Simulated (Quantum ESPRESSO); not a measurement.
# Calculated records

Some values are withheld and marked by numbers in brackets.

```xyz
3
Lattice="3.658 0.000 0.000 -1.829 3.168 0.000 0.000 0.000 18.130" Properties=species:S:1:pos:R:3 subject="Angle-resolved view of monolayer T-MgBr2, strain -4 %" method="DFT, PBEsol, plane waves, ultrasoft GBRV pseudopotentials, scalar-relativistic" program="Quantum ESPRESSO 7.5" settings_of_one_run="cutoff 544.2 eV, 12×12×1 k-mesh, fd occupations, smearing width 0.02 eV, gbrv-pbesol-1.5, 20 bands, spectral half width 0.05 eV, supercell matrix ([1, 0, 0], [0, 1, 0], [0, 0, 1]), primitive lattice ([3.6576, 0.0, 0.0], [-1.8288, 3.167573, 0.0], [0.0, 0.0, 18.129998]) Å, weights of the smooth orbitals' plane-wave coefficients, renormalised" notes="The affinity uses the Kohn–Sham gap, which is too small, so the true affinity is lower and the true ionisation potential usually higher." ionisation_potential="[1]" electron_affinity_kohn_sham="2.13 eV"
Br    0.000    2.112   10.622
Mg    0.000    0.000    9.065
Br    1.829    1.056    7.508
```

Q: Give the missing entries.

[1] ionisation potential (MgBr2): 7.02 eV. The valence top of monolayer T-MgBr2, strain -4 % lies 7.02 eV below the vacuum and the lowest empty level 2.13 eV.

Wall times in the study that this comes from, which may hold more runs than are used here (PBEsol, MgBr2, 3 atoms, cutoff 544.2 eV), on shared hosts:

| program | run | k-mesh | hardware | wall time |
| --- | --- | --- | --- | --- |
| Quantum ESPRESSO's pw.x | SCF | 12×12×1 | 8 MPI ranks of AMD EPYC 7B13 (Zen 3) | 13 s |
| Quantum ESPRESSO's pp.x and average.x | post-processing | 12×12×1 | 1 thread of AMD EPYC 7B13 (Zen 3) | 3.5 s |
| Quantum ESPRESSO's pw.x | bands at fixed density | – | 8 MPI ranks of AMD EPYC 7B13 (Zen 3) | 17 s |

Each time is that of one step. Some steps read the files of earlier runs, which need not all be listed here.

[Logs are printed without paths, hosts, clocks, repeated set-up lines and the standing remarks that a program may print on its own settings, such as how far it seeks lower states.]

[Hosts, paths, dates, database ids (printed as entryN), source tags and the programs' standing remarks are cut or masked in the printed files.]

[Maps of the electrostatic potential energy from the unnamed code leave out the sawtooth potential of an applied field or a dipole correction, so their vacuum need not be flat; work functions include it.]
